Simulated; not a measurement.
# From J_ij to an ordering temperature, by hand: CaMn2O4

Task: from a short table of exchange couplings for CaMn2O4, derive the molecular field and what follows from it.

Main program and level: unnamed code; LDA with U = 4 eV on Mn d; plane-wave spin-polarised DFT, collinear, default PAW files, exchange couplings from one run's states.

In doubt: warnings of the run leave room for a lower electronic state (in some of the runs), so energies may not be the lowest and differences between runs may mislead; couplings from runs with rigid moments are approximate, which bears on exchange couplings and what follows from them.

**1. Starting point**

It takes space group P-1 (No. 2, triclinic). The conventional cell has a = 3.285 Å, b = 4.993 Å, c = 5.861 Å, α = 67.96°, β = 80.50°, γ = 82.22°. Nearest to Ca lie 6 O at 2.35 to 2.42 Å. Mn has 5 O at 1.89 to 2.19 Å nearest. O has 3 Mn at 1.92 to 2.19 Å and 1 Ca at 2.42 Å nearest. O has 2 Mn at 1.89 to 1.95 Å and 2 Ca at 2.35 to 2.37 Å nearest. Farther neighbours and most contacts between anions are not listed.

**2. What the run gave**

Input file input.yaml:

```yaml
crystal:
  lattice:
    - [3.2851743701, 0.0, 0.0]
    - [0.6761273986, 4.9470326306, 0.0]
    - [0.9677180342, 2.0880142003, 5.3907668666]
  atoms:
    - { symbol: Ca, position: [0.0, 0.0, 0.5] }
    - { symbol: Mn, position: [0.30173847, 0.28043754, 0.96045079], spin: 3.2 }
    - { symbol: Mn, position: [0.69826153, 0.71956246, 0.03954921], spin: -3.2 }
    - { symbol: O, position: [0.84987375, 0.52720841, 0.80326468] }
    - { symbol: O, position: [0.15012625, 0.47279159, 0.19673532] }
    - { symbol: O, position: [0.40773567, 0.02338894, 0.78489355] }
    - { symbol: O, position: [0.59226433, 0.97661106, 0.21510645] }
magnetization:
  spin_polarized: true
kpoints:
  mp_grid: { grid: [8, 6, 4] }
  band_path:
    path:
      - [0.0, 0.0, 0.0]
      - [0.0, -0.5, 0.0]
      - [-0.5, 0.0, 0.0]
      - [0.0, 0.0, 0.0]
      - [0.0, 0.0, -0.5]
      - [-0.5, -0.5, -0.5]
      - [0.0, 0.0, 0.0]
    npoints: 11
hamiltonian:
  xc: lda
  hubbard:
    sites: [{ species: Mn, l: d, u_eff: 4.0, starting_ns: occupation_matrices }]
    projectors: ortho-atomic
scf:
  occupations: { method: fermi_dirac, width: 0.1 }
  lower_state_search: "off"
output:
  write_bands: true
  eigenstates:
    nscf_kmesh: { grid: [10, 6, 6] }
    top_band: c64
    exchange_couplings: { magnetic: [{ species: Mn }] }
checkpoint:
  read: ground.run
```

Run with:

```bash
$ dft run input.yaml --threads 4 --pin off --max-ram 8192MiB --backend cpu --events-out ev --progress --plain --runs-dir out
```

Numbers of over 12 decimals in the logs are rounded to 6 here.

What it wrote:

```text
[...]
k-point 1 ↑: bands = [... 28 lower, 6.5151, 6.7883, 7.0412, 7.7448, 10.4095, 11.3390, 11.6147, 11.8653, ... 7 higher]
  k-point 2 ↑: bands = [... 28 lower, 6.5477, 6.7020, 6.9421, 7.7597, 10.3477, 11.4074, 11.6690, 11.8367, ... 7 higher]
  k-point 99 ↓: bands = [... 28 lower, 6.2187, 6.4710, 6.5136, 7.3295, 10.4592, 11.6025, 11.7609, 11.9177, ... 7 higher]
Occupation matrices written to <dir>
[key lines of the parts left out:]
SCF converged after 14 iterations
Magnetization: 0.0000 μB (32.0000 up, 32.0000 down)
Free energy (F): -11676.304217 eV
Fermi energy:    8.752692 eV
```

The job ended after 35 min (4 threads of Arm Neoverse V1, shared host; peak memory 2.9 GiB).

This run about the antiferromagnetic state, at constrained moments, gave the couplings below. The convention is E = −Σ J_ij e_i·e_j over ordered pairs of unit vectors, so every pair counts twice and J > 0 favours parallel moments. The Mn atoms that carry the moments see the same couplings, so one of them stands for all; s is +1 for neighbours whose moment is parallel in this state and −1 for opposed ones.

```
distance (Å)  neighbours z   s  J (meV)
        2.83             1  -1    -9.17
        2.87             1  -1    -6.61
        2.91             1  -1    -11.6
        3.29             2  +1   -0.606
```

Shells beyond 3.29 Å are left out: from this cut on the running sum stays, over the next shells, within 2.5 % of the sum out to 11.9 Å, so closeness to the program's value is partly built in; the exercise shows the formula.

**3. The molecular field**

Replace the neighbours of one spin by their thermal mean, ⟨e_j⟩ = s_j m ẑ. Since each pair enters the energy twice, the spin feels E = −h e_z with h = 2 J₀ m and J₀ = Σ z s J. A classical unit vector in this field has m = L(h/k_BT), and the Langevin function starts as L(x) ≈ x/3. A solution with m ≠ 0 first appears where 2 J₀/(3 k_BT) = 1.

| distance (Å) | z × s × J | term (meV) | running J₀ (meV) | 2 J₀/3k_B (K) |
| --- | --- | --- | --- | --- |
| 2.83 | 1 × (-1) × (-9.17) | 9.17 | 9.17 | 70.9 |
| 2.87 | 1 × (-1) × (-6.61) | 6.61 | 15.8 | 122 |
| 2.91 | 1 × (-1) × (-11.6) | 11.6 | 27.4 | 212 |
| 3.29 | 2 × (+1) × (-0.606) | -1.21 | 26.2 | 202 |

With k_B = 0.08617 meV/K: T = 2 × 26.17 / (3 × 0.08617) = 202 K. The program, summing all shells, gives 205 K.

**4. A check against total energies**

The energy of a collinear order is −Σ z s J a spin, with the signs s of that order. Summed by program over every pair out to 11.9 Å, against the free energies of self-consistent runs at a smearing of 0.1 eV (meV a magnetic atom, above «antiferro +−»; q in fractions of the reciprocal vectors of the smallest cell):

| typed order | from the couplings | self-consistent | largest moment (μB) |
| --- | --- | --- | --- |
| antiferro q=(0,0,1/2) +−+− | 0.315 | 0.317 | 3.25 |
| antiferro q=(0,1/2,0) +−−+ | 19.0 | 18.8 | 3.26 |
| antiferro q=(1/2,1/2,0) +−−+ | 29.1 | 29.0 | 3.25 |
| ferro ++ | 55.9 | 57.5 | 3.27 |

**5. What came out**

| Item | Value |
| --- | --- |
| J₀ from the table | 26.2 meV |
| mean-field temperature by hand | 202 K |
| mean-field temperature of the program | 205 K |

In words: The table gives J₀ = 26.2 meV and a mean-field temperature of 202 K, 1.2 % from the program's value. Summed by distance, the neighbours at 2.91 Å support the order most, with 11.6 meV. The couplings miss the energies of the other orders by up to 3 %; leaving out the last 1 Å of pairs moves the sums by under 0.01 meV. Couplings as large as those listed do not join the spins in all three directions, so the real order hangs on weaker ones, and an isotropic model of layers or chains alone would not order above 0 K. Fluctuations lower the estimate: 64.9 K by Tyablikov, against 205 K in mean field.

What this leaves open: In sibling runs with other settings (the kind of rotation and the Hubbard U; 6 of 6 at rigid moments) the mean-field temperature, where this order stays the lowest by its couplings, runs from 126 to 309 K; it is not, or not firmly, in 1 (U = 0). This exercise is set only for crystals whose listed pairs give the program's mean-field value within 4 %, so that agreement is no test of the method. Temperatures are for classical spins of fixed length. The cell is a computed entry of a database, at its computed volume; whether it is the phase that this substance takes at low temperature was not checked, so the results belong to this structure alone. Left out of this account: 4 Monte Carlo runs that failed a check (kept pairs that miss the full mean field or do not join the spins in all directions, a cold end out of equilibrium, or a doubtful anisotropy). The program's own search for lower states was off in the run that this rests on.

[Logs and program files are shortened in this print: banners, set-up blocks, solver, clock and traceback lines can be left out without a mark of their own.]

[Logs are printed without paths, hosts, clocks, repeated set-up lines and the standing remarks that a program may print on its own settings, such as how far it seeks lower states.]

[Hosts, paths, dates, database ids (printed as entryN), source tags and the programs' standing remarks are cut or masked in the printed files.]

[Where a cell is said to come from a database of computed structures, the database is the Materials Project.]
